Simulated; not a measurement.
# Bands by layer and vacuum level of monolayer T-ZrS2, part 3 of 4

Aim: the bands that angle-resolved photoemission would see on monolayer T-ZrS2, and the vacuum level.

DFT, PBEsol, plane-wave PAW, default files, scalar-relativistic.

So far, gap on the k-mesh (eV): step 2 (relaxing the atoms) 1.03; step 3 (bands by layer) 1.04.

### Step 4. Field of 0.05 V/Å

A field of 0.05 V/Å is put across the sheet, as a gate would, with the atoms held; the dipole correction keeps the images out.

Contents of input.yaml:

```yaml
crystal:
  lattice:
    - [3.6299990409, -3.0e-10, 0.0]
    - [-1.8149995202, 3.1436713853, 0.0]
    - [0.0, 0.0, 17.91564]
  atoms:
    - { symbol: S, position: [0.3333333333, 0.6666666667, 0.5806555868] }
    - { symbol: Zr, position: [0.0, 0.0, 0.5] }
    - { symbol: S, position: [0.6666666667, 0.3333333333, 0.4193444132] }
kpoints:
  mp_grid: { grid: [12, 12, 1] }
  band_path:
    path:
      - [0.3333333333333, 0.3333333333333, 0.0]
      - [0.0, 0.0, 0.0]
      - [0.5, 0.0, 0.0]
      - [0.3333333333333, 0.3333333333333, 0.0]
    npoints: 16
scf:
  occupations: { method: fermi_dirac, width: 0.02 }
  n_extra_bands: 8
hamiltonian:
  xc: pbesol
  pseudopotentials: { kind: paw }
output:
  forces: true
  write_potential: true
  volumetric_format: []
  fatbands: true
efield:
  axis: 3
  dipole_correction: true
  amplitude: 0.05
```

Launch:

```console
dft run input.yaml --threads 4 --pin off --max-ram 11264MiB --backend cpu --events-out ev --progress --plain --runs-dir out
```

Numbers of over 12 decimals in the logs are rounded to 6 here.

What it wrote:

```text
[...]
Crystal: 3 atoms, lattice volume = 204.445 Å³
Basis set: ecut = 420 eV, 3923 PW (Γ), exchange–correlation on 50×50×240 points (8 copies of the dense FFT grid, shifted against one another)
Bands: 20, of which v1, the nominal top of the filled ones, is band 12 counted from 1 (11 counted from 0)
Symmetry: 6 space group operations
k-points: 19 of 144 (time reversal used)
[...]
SCF iter   1: F=—  HF=-5903.924749 eV  |F-HF|=—  |Δ(HF+E_count)|=         —  Δρ=2.80e-2  dr2=2.52e0  ethr=3.10e-3  p=0.016 e·Å  D=1.39e-2 V/Å  ΔV_dip=-0.25 eV  dr2_dipole=1.08e-5  V_vac-E_F(+/−)=7.52/6.99 eV  ⟨swp⟩=8.1  Hψ=2492  notcnv=0  defer=1
efield: sawtooth ramp at fractional position 0.9500 (placed from the atoms, in the widest stretch of the axis that holds none; the zero of the levels goes with the place), width 0.1000; the density the first Hamiltonian is built on has a dipole p = 0.016 e·Å; the dipole correction subtracts the counter field D = 1.39e-2 V/Å, which shifts the + side's vacuum level by -0.25 eV against the − side's; the planar-averaged density in the ramp window peaks in size at 3.3e-7 e/Å³
[...]
SCF iter   2: F=—  HF=-5903.211236 eV  |F-HF|=—  |Δ(HF+E_count)|=   7.14e-1  Δρ=1.31e-2  dr2=4.94e-1  ethr=3.10e-3  p=0.013 e·Å  D=1.17e-2 V/Å  ΔV_dip=-0.21 eV  dr2_dipole=1.41e-4  V_vac-E_F(+/−)=6.40/5.84 eV  ⟨swp⟩=3.1  Hψ=958  notcnv=0  defer=47
[...]
SCF iter   9: F=-5903.114174 eV  HF=-5903.114174 eV  |F-HF|=4.35e-9  |Δ(HF+E_count)|=   2.41e-7  Δρ=6.14e-6  dr2=4.74e-8  ethr=4.17e-10  p=0.015 e·Å  D=1.32e-2 V/Å  ΔV_dip=-0.24 eV  dr2_dipole=3.41e-9  V_vac-E_F(+/−)=6.12/5.58 eV  ⟨swp⟩=18.1  Hψ=3432  notcnv=0
SCF 1 converged in 9 iterations: F = -5903.114174 eV  dr2 = 4.74e-8
[...]
efield: sawtooth ramp at fractional position 0.9500 (kept from the solve that this one continues, or follows in the run), width 0.1000; the density the first Hamiltonian is built on has a dipole p = 0.015 e·Å; the dipole correction subtracts the counter field D = 1.32e-2 V/Å, which shifts the + side's vacuum level by -0.24 eV against the − side's; the planar-averaged density in the ramp window peaks in size at 4.4e-7 e/Å³
SCF converged after 9 iterations
Free energy (F): -5903.114174 eV
[...]
Internal energy: -5903.114174 eV  (E = F + TS)
E sigma→0 (E₀):  -5903.114174 eV
Fermi energy:    -1.447072 eV
Dipole field:    D = 0.013237 V/Å  (p = 0.014956 e·Å, saw-weighted, corrected)
Work function:   not extracted (applied field tilts the vacuum); planar V_es + V_field profile in the machine report
Levels:          The Fermi level and band energies are counted from a zero that moves with the ramp; work functions are not
[...]
--- Forces (eV/Å), atoms counted from 1 ---
  atom   1  S     -0.00000000    -0.00000000     0.03974032
  atom   2  Zr    -0.00000000    -0.00000000     0.02004909
  atom   3  S      0.00000000     0.00000000    -0.05979118
  max |Σ_I F_I| component: 1.78e-6 eV/Å
--- Band table (eV; the first three rows and the last of 19) ---
  k-point 0: bands = [... 8 lower, -4.6722, -2.8855, -1.9625, -1.9625, -0.3401, -0.3401, 0.6052, 3.3581, ... 4 higher]
  k-point 1: bands = [... 8 lower, -4.6264, -2.7037, -2.4597, -2.1830, -0.2644, -0.0722, 0.7124, 2.9566, ... 4 higher]
  k-point 2: bands = [... 8 lower, -4.5147, -3.4301, -2.5689, -2.4351, -0.3351, 0.4383, 0.9853, 2.5577, ... 4 higher]
  k-point 18: bands = [... 8 lower, -5.1766, -3.8575, -3.8451, -3.5902, 0.4223, 1.2178, 1.2191, 3.4458, ... 4 higher]
```

Elapsed: 7.9 s, on 4 threads of Arm Neoverse V1, shared host; peak memory 0.45 GiB; 30 s of CPU time.

Numbers from this step:

| Item | Value |
| --- | --- |
| free energy | -5903.1142 eV |
| symmetry operations | 6 |
| gap on the path | 1.042 eV |
| least direct gap on the path | 1.622 eV |
| valence top on path | 0 eV |
| dipole of the cell along the normal | 0.015 e*A |

Electronic bands along the path, in eV, zero at the valence-band maximum; v1 is the highest filled band, c1 the lowest empty one:

```csv
point,v4,v3,v2,v1,c1,c2,c3
K,-3.21,-1.90,-1.88,-1.63,2.38,3.18,3.18
halfway,-2.79,-2.02,-1.60,-0.52,2.05,2.34,3.58
Γ,-2.71,-0.92,0.00,0.00,1.62,1.62,2.57
halfway,-2.45,-2.37,-0.89,-0.50,1.42,2.86,3.24
M,-2.49,-2.36,-1.22,-0.95,1.04,3.45,3.78
halfway,-2.31,-2.19,-1.85,-1.28,1.78,3.37,3.45
K,-3.21,-1.90,-1.88,-1.63,2.38,3.18,3.18
```

The electronic bands as a text plot (rows in eV, shown from -4.4 to 2.6 only):

```
    2.4 |+++++   +++++          +     +++                     +++
    2.1 |     ++++++++++++           +                      ++
    1.8 |                 ++++     ++                      +
    1.5 |                     ++++++ +++++++            +++
    1.3 |                                   +++++     ++
    1.0 |                                        +++++
    0.7 |
    0.4 |
    0.1 |                     *****
   -0.2 |                    *** ****
   -0.5 |           **********      *********
   -0.8 |        ***     * **********   **** **
   -1.1 |     ***      ** *          *      ************
   -1.4 |  ***        *  *            **                ******
   -1.7 |**         ** **               *                **   ***
   -1.9 |**************                  *                 ******
   -2.2 |    ******                       **   **************
   -2.5 |    ******    *******      ********************    **
   -2.8 |  **      ****    **********             ******      *
   -3.1 |**         ***  **          *************      ****   **
   -3.4 |*****************              *****               *****
   -3.7 |  ******         ****     *****     **              **
   -4.0 |                     *****            **          **
   -4.3 |                                        **********
         K                      Γ                    M          K
```

Side by side:

```csv
quantity,this run,base run,difference
gap on the k-mesh (eV),1.0419,1.0419,1.9e-5
```

The path shows an indirect gap of 1.04 eV (valence top at Γ, conduction bottom at M). The least direct gap is 1.62 eV.

### Step 5. Field of 0.1 V/Å

A field of 0.1 V/Å is put across the sheet, as a gate would, with the atoms held; the dipole correction keeps the images out.

Changes to input.yaml since step 4:

```diff
@@ -32,2 +32,2 @@
   dipole_correction: true
-  amplitude: 0.05
+  amplitude: 0.1
```

What it wrote:

```text
[...]
Crystal: 3 atoms, lattice volume = 204.445 Å³
Basis set: ecut = 420 eV, 3923 PW (Γ), exchange–correlation on 50×50×240 points (8 copies of the dense FFT grid, shifted against one another)
Bands: 20, of which v1, the nominal top of the filled ones, is band 12 counted from 1 (11 counted from 0)
Symmetry: 6 space group operations
k-points: 19 of 144 (time reversal used)
[...]
SCF iter   1: F=—  HF=-5903.925817 eV  |F-HF|=—  |Δ(HF+E_count)|=         —  Δρ=2.80e-2  dr2=2.52e0  ethr=3.10e-3  p=0.031 e·Å  D=2.78e-2 V/Å  ΔV_dip=-0.50 eV  dr2_dipole=4.29e-5  V_vac-E_F(+/−)=7.76/6.71 eV  ⟨swp⟩=8.0  Hψ=2496  notcnv=0
[...]
SCF iter   9: F=-5903.115290 eV  HF=-5903.115291 eV  |F-HF|=7.74e-8  |Δ(HF+E_count)|=   3.03e-7  Δρ=5.25e-6  dr2=9.08e-8  ethr=4.17e-10  p=0.030 e·Å  D=2.63e-2 V/Å  ΔV_dip=-0.47 eV  dr2_dipole=1.47e-8  V_vac-E_F(+/−)=6.37/5.29 eV  ⟨swp⟩=18.1  Hψ=3487  notcnv=0
SCF 1 converged in 9 iterations: F = -5903.115290 eV  dr2 = 9.08e-8
[...]
SCF converged after 9 iterations
Free energy (F): -5903.115290 eV
[...]
Internal energy: -5903.115290 eV  (E = F + TS)
E sigma→0 (E₀):  -5903.115290 eV
Fermi energy:    -1.447245 eV
Dipole field:    D = 0.026497 V/Å  (p = 0.029937 e·Å, saw-weighted, corrected)
Work function:   not extracted (applied field tilts the vacuum); planar V_es + V_field profile in the machine report
[...]
--- Forces (eV/Å), atoms counted from 1 ---
  atom   1  S     -0.00000000    -0.00000000     0.02995749
  atom   2  Zr    -0.00000000    -0.00000000     0.03999796
  atom   3  S      0.00000000     0.00000000    -0.06999750
  max |Σ_I F_I| component: 4.21e-5 eV/Å
--- Band table (eV; the first three rows and the last of 19) ---
  k-point 0: bands = [... 8 lower, -4.6724, -2.8858, -1.9627, -1.9627, -0.3402, -0.3402, 0.6048, 3.3579, ... 4 higher]
  k-point 1: bands = [... 8 lower, -4.6266, -2.7040, -2.4599, -2.1831, -0.2646, -0.0723, 0.7120, 2.9557, ... 4 higher]
  k-point 2: bands = [... 8 lower, -4.5149, -3.4302, -2.5691, -2.4353, -0.3353, 0.4381, 0.9850, 2.5570, ... 4 higher]
  k-point 18: bands = [... 8 lower, -5.1769, -3.8639, -3.8390, -3.5903, 0.4221, 1.2169, 1.2196, 3.4414, ... 4 higher]
```

Run time: 8.1 s. Hardware: 4 threads; peak memory 0.45 GiB; 30 s of CPU time.

Numbers from this step:

* free energy: -5903.1153 eV
* dipole of the cell along the normal: 0.03 e*A

Electronic bands along the path, in eV, zero at the valence-band maximum; v1 is the highest filled band, c1 the lowest empty one:

```csv
point,v4,v3,v2,v1,c1,c2,c3
K,-3.21,-1.90,-1.88,-1.63,2.38,3.18,3.18
halfway,-2.79,-2.02,-1.60,-0.52,2.05,2.34,3.58
Γ,-2.71,-0.92,0.00,0.00,1.62,1.62,2.57
halfway,-2.45,-2.37,-0.89,-0.50,1.42,2.86,3.24
M,-2.49,-2.36,-1.22,-0.95,1.04,3.45,3.78
halfway,-2.32,-2.19,-1.85,-1.28,1.78,3.37,3.45
K,-3.21,-1.90,-1.88,-1.63,2.38,3.18,3.18
```

The electronic bands as a text plot (rows in eV, shown from -4.4 to 2.6 only):

```
    2.4 |+++++   +++++          +     +++                     +++
    2.1 |     ++++++++++++           +                      ++
    1.8 |                 ++++     ++                      +
    1.5 |                     ++++++ +++++++            +++
    1.3 |                                   +++++     ++
    1.0 |                                        +++++
    0.7 |
    0.4 |
    0.1 |                     *****
   -0.2 |                    *** ****
   -0.5 |           **********      *********
   -0.8 |        ***     * **********   **** **
   -1.1 |     ***      ** *          *      ************
   -1.4 |  ***        *  *            **                ******
   -1.7 |**         ** **               *                **   ***
   -1.9 |**************                  *                 ******
   -2.2 |    ******                       **   **************
   -2.5 |    ******    *******      ********************    **
   -2.8 |  **      ****    **********             ******      *
   -3.1 |**         ***  **          *************      ****   **
   -3.4 |*****************              *****               *****
   -3.7 |  ******         ****     *****     **              **
   -4.0 |                     *****            **          **
   -4.3 |                                        **********
         K                      Γ                    M          K
```

The two runs compared:

```csv
quantity,this run,base run,difference
gap on the k-mesh (eV),1.0419,1.0419,2.1e-5
```

On this path the gap is indirect, 1.04 eV, with the valence top at Γ and the conduction bottom at M. The least direct gap is 1.62 eV.

### Step 6. Field of 0.2 V/Å

A field of 0.2 V/Å is put across the sheet, as a gate would, with the atoms held; the dipole correction keeps the images out.

Changes to input.yaml since step 5:

```diff
@@ -32,2 +32,2 @@
   dipole_correction: true
-  amplitude: 0.1
+  amplitude: 0.2
```

What it wrote:

```text
[...]
Crystal: 3 atoms, lattice volume = 204.445 Å³
Basis set: ecut = 420 eV, 3923 PW (Γ), exchange–correlation on 50×50×240 points (8 copies of the dense FFT grid, shifted against one another)
Bands: 20, of which v1, the nominal top of the filled ones, is band 12 counted from 1 (11 counted from 0)
Symmetry: 6 space group operations
k-points: 19 of 144 (time reversal used)
[...]
SCF iter   1: F=—  HF=-5903.930104 eV  |F-HF|=—  |Δ(HF+E_count)|=         —  Δρ=2.80e-2  dr2=2.52e0  ethr=3.10e-3  p=0.063 e·Å  D=5.56e-2 V/Å  ΔV_dip=-1.00 eV  dr2_dipole=1.70e-4  V_vac-E_F(+/−)=8.26/6.15 eV  ⟨swp⟩=8.1  Hψ=2506  notcnv=0
[...]
SCF iter  10: F=-5903.119757 eV  HF=-5903.119757 eV  |F-HF|=9.60e-9  |Δ(HF+E_count)|=   1.07e-7  Δρ=4.45e-6  dr2=2.68e-8  ethr=4.17e-10  p=0.060 e·Å  D=5.27e-2 V/Å  ΔV_dip=-0.94 eV  dr2_dipole=2.04e-9  V_vac-E_F(+/−)=6.88/4.72 eV  ⟨swp⟩=20.4  Hψ=3484  notcnv=0
SCF 1 converged in 10 iterations: F = -5903.119757 eV  dr2 = 2.68e-8
[...]
WARN: The input density's exchange-correlation potential varies sharply where the density is thin. Do not read a vacuum level from v_tot or v_xc, or from such a field of the output density. On a cell that repeats whose density bears no net charge and no dipole along the vacuum's axis use v_es (v_loc + v_h of the components); under efield.dipole_correction with no amplitude use v_es + v_field, which holds any external [...]
SCF converged after 10 iterations
Free energy (F): -5903.119757 eV
[...]
Internal energy: -5903.119757 eV  (E = F + TS)
E sigma→0 (E₀):  -5903.119757 eV
Fermi energy:    -1.448246 eV
Dipole field:    D = 0.052765 V/Å  (p = 0.059616 e·Å, saw-weighted, corrected)
Work function:   not extracted (applied field tilts the vacuum); planar V_es + V_field profile in the machine report
[...]
--- Forces (eV/Å), atoms counted from 1 ---
  atom   1  S     -0.00000000    -0.00000000     0.01090062
  atom   2  Zr    -0.00000000     0.00000000     0.07972076
  atom   3  S      0.00000000     0.00000000    -0.09062211
  max |Σ_I F_I| component: 7.27e-7 eV/Å
--- Band table (eV; the first three rows and the last of 19) ---
  k-point 0: bands = [... 8 lower, -4.6735, -2.8870, -1.9637, -1.9637, -0.3412, -0.3412, 0.6034, 3.3569, ... 4 higher]
  k-point 1: bands = [... 8 lower, -4.6278, -2.7052, -2.4609, -2.1842, -0.2656, -0.0734, 0.7105, 2.9514, ... 4 higher]
  k-point 2: bands = [... 8 lower, -4.5161, -3.4312, -2.5701, -2.4365, -0.3364, 0.4371, 0.9834, 2.5535, ... 4 higher]
  k-point 18: bands = [... 8 lower, -5.1782, -3.8774, -3.8278, -3.5911, 0.4211, 1.2144, 1.2199, 3.4320, ... 4 higher]
```

Elapsed: 11 s, on 4 threads; peak memory 0.45 GiB; 31 s of CPU time.

This step gave:

| Quantity | Value |
| --- | --- |
| free energy | -5903.1198 eV |
| Fermi energy | -1.448 eV |
| least direct gap on the path | 1.623 eV |
| dipole of the cell along the normal | 0.06 e*A |

Electronic bands along the path, in eV, zero at the valence-band maximum; v1 is the highest filled band, c1 the lowest empty one:

```csv
point,v4,v3,v2,v1,c1,c2,c3
K,-3.21,-1.91,-1.86,-1.63,2.38,3.18,3.18
halfway,-2.79,-2.02,-1.60,-0.52,2.05,2.34,3.58
Γ,-2.71,-0.92,0.00,0.00,1.62,1.62,2.57
halfway,-2.45,-2.37,-0.89,-0.50,1.42,2.86,3.24
M,-2.49,-2.36,-1.22,-0.95,1.04,3.45,3.78
halfway,-2.32,-2.18,-1.85,-1.28,1.78,3.37,3.45
K,-3.21,-1.91,-1.86,-1.63,2.38,3.18,3.18
```

The electronic bands as a text plot (rows in eV, shown from -4.4 to 2.6 only):

```
    2.4 |+++++   +++++          +     +++                     +++
    2.1 |     ++++++++++++           +                      ++
    1.8 |                 ++++     ++                      +
    1.5 |                     ++++++ +++++++            +++
    1.3 |                                   +++++     ++
    1.0 |                                        +++++
    0.7 |
    0.4 |
    0.1 |                     *****
   -0.2 |                    *** ****
   -0.5 |           **********      *********
   -0.8 |        ***     * **********   **** **
   -1.1 |     ***      ** *          *      ************
   -1.4 |  ***        *  *            **                ******
   -1.7 |**        *** **               *                **   ***
   -1.9 |**************                  *                 ******
   -2.2 |    ******                       **   **************
   -2.5 |    ******    *******      ********************    **
   -2.8 |  **      ****    **********             ******      *
   -3.1 |**         ***  **          *************      ****   **
   -3.4 |*****************              *****               *****
   -3.7 |  ******         ****     *****     **              **
   -4.0 |                     *****            **          **
   -4.3 |                                        **********
         K                      Γ                    M          K
```

The two runs compared:

```csv
quantity,this run,base run,difference
gap on the k-mesh (eV),1.0420,1.0419,1.7e-4
```

On this path the gap is indirect, 1.04 eV, with the valence top at Γ and the conduction bottom at M. The least direct gap is 1.62 eV.

(Continued in part 4 of 4.)

[Logs are printed without paths, hosts, clocks, repeated set-up lines and the standing remarks that a program may print on its own settings, such as how far it seeks lower states.]

[Hosts, paths, dates, database ids (printed as entryN), source tags and the programs' standing remarks are cut or masked in the printed files.]

[Maps of the electrostatic potential energy from the program leave out the sawtooth potential of an applied field or a dipole correction, so their vacuum need not be flat; work functions include it.]
